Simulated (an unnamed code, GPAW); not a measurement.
# BaSiO3 (P2_12_12_1): the host for defect calculations, part 3 of 3

Aim: the runs on the perfect crystal BaSiO3 (P2_12_12_1) that a defect calculation needs first.

unnamed code; plane-wave PAW DFT, PBEsol; relaxation of the host's cell and atoms (the session's first sound run).

So far. Step 3 (Dielectric tensors of the host): The principal values of the electronic dielectric tensor are 3.05, 3.06 and 3.07. The principal values of the static dielectric tensor are 10.98, 11.61 and 14.99.

## Step 5: Defect free supercell relaxed from displaced atoms

This step: plane-wave PAW DFT, PBEsol; relaxation of the defect-free supercell from random displacements, a test of the host's stability (unnamed code).

pristine.rattled/input.yaml reads:

```yaml
crystal:
  lattice:
    - [4.5515097432, 5.5721407016, 0.0]
    - [-4.5515097432, 5.5721407016, 0.0]
    - [0.0, 0.0, 12.4517300859]
  atoms:
    - { symbol: Ba, position: [0.2720244944, 0.5432112151, 0.8583774051] }
    - { symbol: Ba, position: [0.7720244944, 0.0432112151, 0.8583774051] }
    - { symbol: Ba, position: [0.4567887849, 0.2279755056, 0.1416225949] }
    - { symbol: Ba, position: [0.9567887849, 0.7279755056, 0.1416225949] }
    - { symbol: Ba, position: [0.2932112151, 0.0220244944, 0.6416225949] }
    - { symbol: Ba, position: [0.7932112151, 0.5220244944, 0.6416225949] }
    - { symbol: Ba, position: [0.4779755056, 0.7067887849, 0.3583774051] }
    - { symbol: Ba, position: [0.9779755056, 0.2067887849, 0.3583774051] }
    - { symbol: Si, position: [0.2398475461, 0.0633887706, 0.9264083167] }
    - { symbol: Si, position: [0.7398475461, 0.5633887706, 0.9264083167] }
    - { symbol: Si, position: [0.4366112294, 0.7601524539, 0.0735916833] }
    - { symbol: Si, position: [0.9366112294, 0.2601524539, 0.0735916833] }
    - { symbol: Si, position: [0.3133887706, 0.4898475461, 0.5735916833] }
    - { symbol: Si, position: [0.8133887706, 0.9898475461, 0.5735916833] }
    - { symbol: Si, position: [0.0101524539, 0.6866112294, 0.4264083167] }
    - { symbol: Si, position: [0.5101524539, 0.1866112294, 0.4264083167] }
    - { symbol: O, position: [0.4123912776, 0.1716027152, 0.9066210157] }
    - { symbol: O, position: [0.9123912776, 0.6716027152, 0.9066210157] }
    - { symbol: O, position: [0.3283972848, 0.5876087224, 0.0933789843] }
    - { symbol: O, position: [0.8283972848, 0.0876087224, 0.0933789843] }
    - { symbol: O, position: [0.4216027152, 0.6623912776, 0.5933789843] }
    - { symbol: O, position: [0.9216027152, 0.1623912776, 0.5933789843] }
    - { symbol: O, position: [0.3376087224, 0.0783972848, 0.4066210157] }
    - { symbol: O, position: [0.8376087224, 0.5783972848, 0.4066210157] }
    - { symbol: O, position: [0.1816911903, 0.9357852027, 0.8309628634] }
    - { symbol: O, position: [0.6816911903, 0.4357852027, 0.8309628634] }
    - { symbol: O, position: [0.0642147973, 0.3183088097, 0.1690371366] }
    - { symbol: O, position: [0.5642147973, 0.8183088097, 0.1690371366] }
    - { symbol: O, position: [0.1857852027, 0.4316911903, 0.6690371366] }
    - { symbol: O, position: [0.6857852027, 0.9316911903, 0.6690371366] }
    - { symbol: O, position: [0.0683088097, 0.8142147973, 0.3309628634] }
    - { symbol: O, position: [0.5683088097, 0.3142147973, 0.3309628634] }
    - { symbol: O, position: [0.2007686914, 0.5182303015, 0.4550938019] }
    - { symbol: O, position: [0.7007686914, 0.0182303015, 0.4550938019] }
    - { symbol: O, position: [0.4817696985, 0.2992313086, 0.5449061981] }
    - { symbol: O, position: [0.9817696985, 0.7992313086, 0.5449061981] }
    - { symbol: O, position: [0.2682303015, 0.9507686914, 0.0449061981] }
    - { symbol: O, position: [0.7682303015, 0.4507686914, 0.0449061981] }
    - { symbol: O, position: [0.0492313086, 0.2317696985, 0.9550938019] }
    - { symbol: O, position: [0.5492313086, 0.7317696985, 0.9550938019] }
basis:
  ecutwfc: 420
  xc_grid: 2
hamiltonian:
  xc: pbesol
kpoints:
  mp_grid: { grid: [1, 1, 1] }
scf:
  occupations: { method: fermi_dirac, width: 0.01 }
  max_iter: 80
output:
  forces: true
relax:
  f_tol: 0.01
  max_steps: 120
  random_displacement: { amplitude: 0.08, seed: 2084 }
```

Command:

```bash
dft run input.yaml --threads 8 --pin off --max-ram 14131MiB --backend cpu --events-out ev --progress --plain --runs-dir out
```

Numbers of over 12 decimals in the logs are rounded to 6 here.

The program printed:

```text
[...]
Crystal: 40 atoms, lattice volume = 631.593 Å³
Basis set: ecut = 420 eV, 12277 PW (Γ), exchange–correlation on 100×100×180 points (8 copies of the dense FFT grid, shifted against one another)
Bands: 168, of which v1, the nominal top of the filled ones, is band 128 counted from 1 (127 counted from 0)
Symmetry: 1 space group operations
k-points: 1
[...]
SCF iter   1: F=—  HF=-65390.835634 eV  |F-HF|=—  |Δ(HF+E_count)|=         —  Δρ=1.14e-2  dr2=6.50e-1  ethr=1.77e-3  ⟨swp⟩=7.0  Hψ=800  notcnv=0  defer=19
[...]
SCF iter   7: F=-65390.668771 eV  HF=-65390.668770 eV  |F-HF|=9.06e-7  |Δ(HF+E_count)|=   1.81e-6  Δρ=1.35e-5  dr2=9.64e-7  ethr=9.77e-10  ⟨swp⟩=3.0  Hψ=647  notcnv=0
SCF 1 converged in 7 iterations: F = -65390.668771 eV  dr2 = 9.64e-7
[...]
relax step   1: F+E_penalty+E_count = -65390.66877127 eV  Δ(F+E_penalty+E_count) = +0.000e0 eV  max|allowed force component| = 5.347e0 eV/Å  Δτ_max = 0.0000 Å  (7 SCF iters, dr2 threshold 2.50e-6 eV, accepted)
[...]
relax step   2: F+E_penalty+E_count = -65392.08941500 eV  Δ(F+E_penalty+E_count) = -1.421e0 eV  max|allowed force component| = 2.863e0 eV/Å  Δτ_max = 0.1950 Å  (6 SCF iters, dr2 threshold 1.00e-4 eV, accepted)
relax step   3: F+E_penalty+E_count = -65393.03000891 eV  Δ(F+E_penalty+E_count) = -9.406e-1 eV  max|allowed force component| = 2.476e-1 eV/Å  Δτ_max = 0.1303 Å  (6 SCF iters, dr2 threshold 1.00e-4 eV, accepted)
relax step   4: F+E_penalty+E_count = -65393.05519002 eV  Δ(F+E_penalty+E_count) = -2.518e-2 eV  max|allowed force component| = 4.825e-2 eV/Å  Δτ_max = 0.0446 Å  (6 SCF iters, dr2 threshold 3.83e-6 eV, accepted)
relax step   5: F+E_penalty+E_count = -65393.05610580 eV  Δ(F+E_penalty+E_count) = -9.158e-4 eV  max|allowed force component| = 5.369e-3 eV/Å  Δτ_max = 0.0126 Å  (7 SCF iters, dr2 threshold 1.46e-7 eV, accepted)
[...]
SCF iter   2: F=-65393.056106 eV  HF=-65393.056106 eV  |F-HF|=9.70e-9  |Δ(HF+E_count)|=   1.83e-5  Δρ=1.29e-6  dr2=9.49e-9  ethr=1.31e-11  ⟨swp⟩=4.0  Hψ=555  notcnv=0
SCF 6 converged in 2 iterations: F = -65393.056106 eV  dr2 = 9.49e-9
relax step   6: F+E_penalty+E_count = -65393.05610581 eV  Δ(F+E_penalty+E_count) = -9.764e-9 eV  max|allowed force component| = 5.402e-3 eV/Å  Δτ_max = 0.0000 Å  (2 SCF iters, accepted)
SCF converged after 2 iterations
Free energy (F): -65393.056106 eV
[...]
Internal energy: -65393.056106 eV  (E = F + TS)
E sigma→0 (E₀):  -65393.056106 eV
Fermi energy:    7.917711 eV
[...]
--- Forces (eV/Å), atoms counted from 1 ---
  atom   1  Ba    -0.00116627     0.00074658    -0.00008874
  atom   2  Ba     0.00088340     0.00043943     0.00072116
  atom   3  Ba    -0.00074325     0.00093598     0.00019790
  atom   4  Ba    -0.00170121     0.00026623    -0.00185047
  atom   5  Ba    -0.00088236     0.00036936     0.00090953
  atom   6  Ba     0.00064841     0.00084803     0.00111905
  atom   7  Ba     0.00079206    -0.00077741    -0.00047528
  atom   8  Ba     0.00198517    -0.00071066    -0.00084201
  atom   9  Si    -0.00426931    -0.00015205     0.00191071
  atom  10  Si    -0.00099835     0.00032541    -0.00020317
  atom  11  Si    -0.00443282    -0.00195845    -0.00004012
  atom  12  Si    -0.00289378     0.00061275    -0.00064326
  atom  13  Si     0.00407260     0.00007777     0.00208211
  atom  14  Si     0.00251585    -0.00027812     0.00041944
  atom  15  Si     0.00096809     0.00333852    -0.00267444
  atom  16  Si     0.00388057     0.00041969    -0.00218284
  atom  17  O      0.00076157     0.00420893    -0.00209289
  atom  18  O      0.00172483     0.00200704    -0.00108407
  atom  19  O      0.00238070    -0.00381066    -0.00100368
  atom  20  O      0.00083082    -0.00220422     0.00014869
  atom  21  O     -0.00099153     0.00124395     0.00102554
  atom  22  O     -0.00073982    -0.00012747    -0.00116669
  atom  23  O      0.00043414    -0.00437370     0.00145890
  atom  24  O     -0.00151458    -0.00148233     0.00078857
  atom  25  O      0.00067163    -0.00062416    -0.00153469
  atom  26  O     -0.00005102     0.00135023    -0.00441689
  atom  27  O     -0.00026641    -0.00185118     0.00331211
  atom  28  O      0.00030691    -0.00169649     0.00411741
  atom  29  O     -0.00177447     0.00063696     0.00279739
  atom  30  O      0.00188127     0.00281466     0.00329071
  atom  31  O      0.00034615    -0.00270242    -0.00107065
  atom  32  O     -0.00086255    -0.00196473    -0.00241133
  atom  33  O     -0.00122772     0.00191441    -0.00216433
  atom  34  O     -0.00193383     0.00130462    -0.00305736
  atom  35  O     -0.00058053    -0.00034222     0.00350183
  atom  36  O     -0.00294722    -0.00279145     0.00540182
  atom  37  O      0.00170893     0.00345792     0.00166388
  atom  38  O      0.00090258     0.00342662     0.00099281
  atom  39  O      0.00010284    -0.00227849    -0.00164819
  atom  40  O      0.00218415    -0.00059545    -0.00520072
  max |Σ_I F_I| component: 2.34e-5 eV/Å
--- Relaxed structure (6 steps of the walk, 6 accepted, 0 SCFs on fresh bases) ---
  F+E_penalty+E_count = -65393.05610581 eV   max|allowed force component| = 5.402e-3 eV/Å
  atoms:
    - { symbol: Ba, position: [0.274002, 0.542526, 0.858724] }
    - { symbol: Ba, position: [0.774102, 0.042729, 0.858596] }
    - { symbol: Ba, position: [0.457405, 0.225744, 0.142992] }
    - { symbol: Ba, position: [0.957394, 0.725842, 0.142990] }
    - { symbol: Ba, position: [0.292532, 0.024260, 0.642817] }
    - { symbol: Ba, position: [0.792442, 0.524393, 0.642877] }
    - { symbol: Ba, position: [0.475648, 0.707645, 0.358512] }
    - { symbol: Ba, position: [0.975742, 0.207762, 0.358578] }
    - { symbol: Si, position: [0.238069, 0.065703, 0.927478] }
    - { symbol: Si, position: [0.737939, 0.565798, 0.927506] }
    - { symbol: Si, position: [0.434158, 0.761968, 0.074124] }
    - { symbol: Si, position: [0.934223, 0.261899, 0.074031] }
    - { symbol: Si, position: [0.315640, 0.488319, 0.573980] }
    - { symbol: Si, position: [0.815679, 0.988312, 0.574044] }
    - { symbol: Si, position: [0.011796, 0.684489, 0.427435] }
    - { symbol: Si, position: [0.511913, 0.184519, 0.427406] }
    - { symbol: O, position: [0.410832, 0.173947, 0.908654] }
    - { symbol: O, position: [0.910619, 0.674117, 0.908564] }
    - { symbol: O, position: [0.326050, 0.589251, 0.093363] }
    - { symbol: O, position: [0.826039, 0.089170, 0.093064] }
    - { symbol: O, position: [0.423952, 0.661041, 0.592799] }
    - { symbol: O, position: [0.923900, 0.161028, 0.593106] }
    - { symbol: O, position: [0.339211, 0.076368, 0.408213] }
    - { symbol: O, position: [0.839045, 0.576351, 0.408355] }
    - { symbol: O, position: [0.180338, 0.938769, 0.831835] }
    - { symbol: O, position: [0.680166, 0.438777, 0.831911] }
    - { symbol: O, position: [0.061332, 0.319828, 0.169532] }
    - { symbol: O, position: [0.561332, 0.820088, 0.169532] }
    - { symbol: O, position: [0.188704, 0.430570, 0.669616] }
    - { symbol: O, position: [0.688549, 0.930422, 0.669552] }
    - { symbol: O, position: [0.069775, 0.811589, 0.331940] }
    - { symbol: O, position: [0.569937, 0.311638, 0.331936] }
    - { symbol: O, position: [0.203915, 0.516211, 0.455210] }
    - { symbol: O, position: [0.704113, 0.016377, 0.455237] }
    - { symbol: O, position: [0.483686, 0.295998, 0.546239] }
    - { symbol: O, position: [0.983823, 0.796075, 0.546245] }
    - { symbol: O, position: [0.265847, 0.954021, 0.046265] }
    - { symbol: O, position: [0.766012, 0.454085, 0.046277] }
    - { symbol: O, position: [0.045801, 0.233866, 0.955202] }
    - { symbol: O, position: [0.545588, 0.733764, 0.955284] }
```

The job ended after 6.2 s (8 threads of Arm Neoverse V2, shared host; peak memory 0.7 GiB).

Relaxation path:

```
step  energy less that of the first step (eV)  largest force component (eV/Å)
   1                                   0.0000                          5.3472
   2                                  -1.4206                          2.8626
   3                                  -2.3612                          0.2476
   4                                  -2.3864                          0.0482
   5                                  -2.3873                          0.0054
   6                                  -2.3873                          0.0054
```

The atoms that moved most (Å, from the sites as typed, ahead of the random displacement, the mean shift of all atoms taken out):

```
atom      dx      dy      dz  length
 O40  -0.025  -0.010  -0.007   0.027
 O34   0.025   0.008  -0.008   0.027
 O39  -0.024  -0.008  -0.008   0.027
 O35   0.024  -0.008   0.007   0.027
 O36   0.025  -0.006   0.007   0.026
 O33   0.024   0.006  -0.008   0.026
 O37  -0.025   0.004   0.008   0.026
 O38  -0.024   0.006   0.008   0.026
```

Final coordinates:

```
Ba Si O
1.0
     4.55151    5.57214    0.00000
    -4.55151    5.57214    0.00000
     0.00000    0.00000   12.45173
Ba Si O
8 8 24
Direct
  0.27400 0.54253 0.85872
  0.77410 0.04273 0.85860
  0.45741 0.22574 0.14299
  0.95739 0.72584 0.14299
  0.29253 0.02426 0.64282
  0.79244 0.52439 0.64288
  0.47565 0.70764 0.35851
  0.97574 0.20776 0.35858
  0.23807 0.06570 0.92748
  0.73794 0.56580 0.92751
  0.43416 0.76197 0.07412
  0.93422 0.26190 0.07403
  0.31564 0.48832 0.57398
  0.81568 0.98831 0.57404
  0.01180 0.68449 0.42743
  0.51191 0.18452 0.42741
  0.41083 0.17395 0.90865
  0.91062 0.67412 0.90856
  0.32605 0.58925 0.09336
  0.82604 0.08917 0.09306
  0.42395 0.66104 0.59280
  0.92390 0.16103 0.59311
  0.33921 0.07637 0.40821
  0.83904 0.57635 0.40835
  0.18034 0.93877 0.83184
  0.68017 0.43878 0.83191
  0.06133 0.31983 0.16953
  0.56133 0.82009 0.16953
  0.18870 0.43057 0.66962
  0.68855 0.93042 0.66955
  0.06977 0.81159 0.33194
  0.56994 0.31164 0.33194
  0.20392 0.51621 0.45521
  0.70411 0.01638 0.45524
  0.48369 0.29600 0.54624
  0.98382 0.79608 0.54624
  0.26585 0.95402 0.04626
  0.76601 0.45409 0.04628
  0.04580 0.23387 0.95520
  0.54559 0.73376 0.95528
```

The relaxation ends 60 meV an atom lower than the displaced start, with a largest force component of 0.0054 eV/Å.

## Step 6: Results

| Item | Value |
| --- | --- |
| primitive cell vectors, lengths | 4.552, 5.572, 12.452 Å |
| electronic dielectric constant | (3.07, 3.05, 3.06) along x, y and z |
| static dielectric constant | (11.61, 10.98, 14.99) along x, y and z |
| gap on the k-mesh of the response run (PBEsol) | 4.73 eV |
| symmetric supercell less the displaced and relaxed one | 0.020 eV |

Step 5: The energy fell by 2.387 eV from the randomly displaced start; against the sites as typed, O40 ends farthest off, by 0.03 Å, once the mean shift is taken out. The displaced cell ends a little lower than the symmetric single point, which was not relaxed at these k-points, and keeps its space group, so no other structure shows. The k-mesh can miss the band edges, so this gap is an upper bound at this level. All at zero temperature.

[Logs are printed without paths, hosts, clocks, repeated set-up lines and the standing remarks that a program may print on its own settings, such as how far it seeks lower states.]

[Hosts, paths, dates, database ids (printed as entryN), source tags and the programs' standing remarks are cut or masked in the printed files.]

[Runs of the host that timed out are not shown.]

[For some hosts the program warned that the k-mesh of the response run may be too coarse for force constants and the static dielectric constant; such warnings are not always shown.]
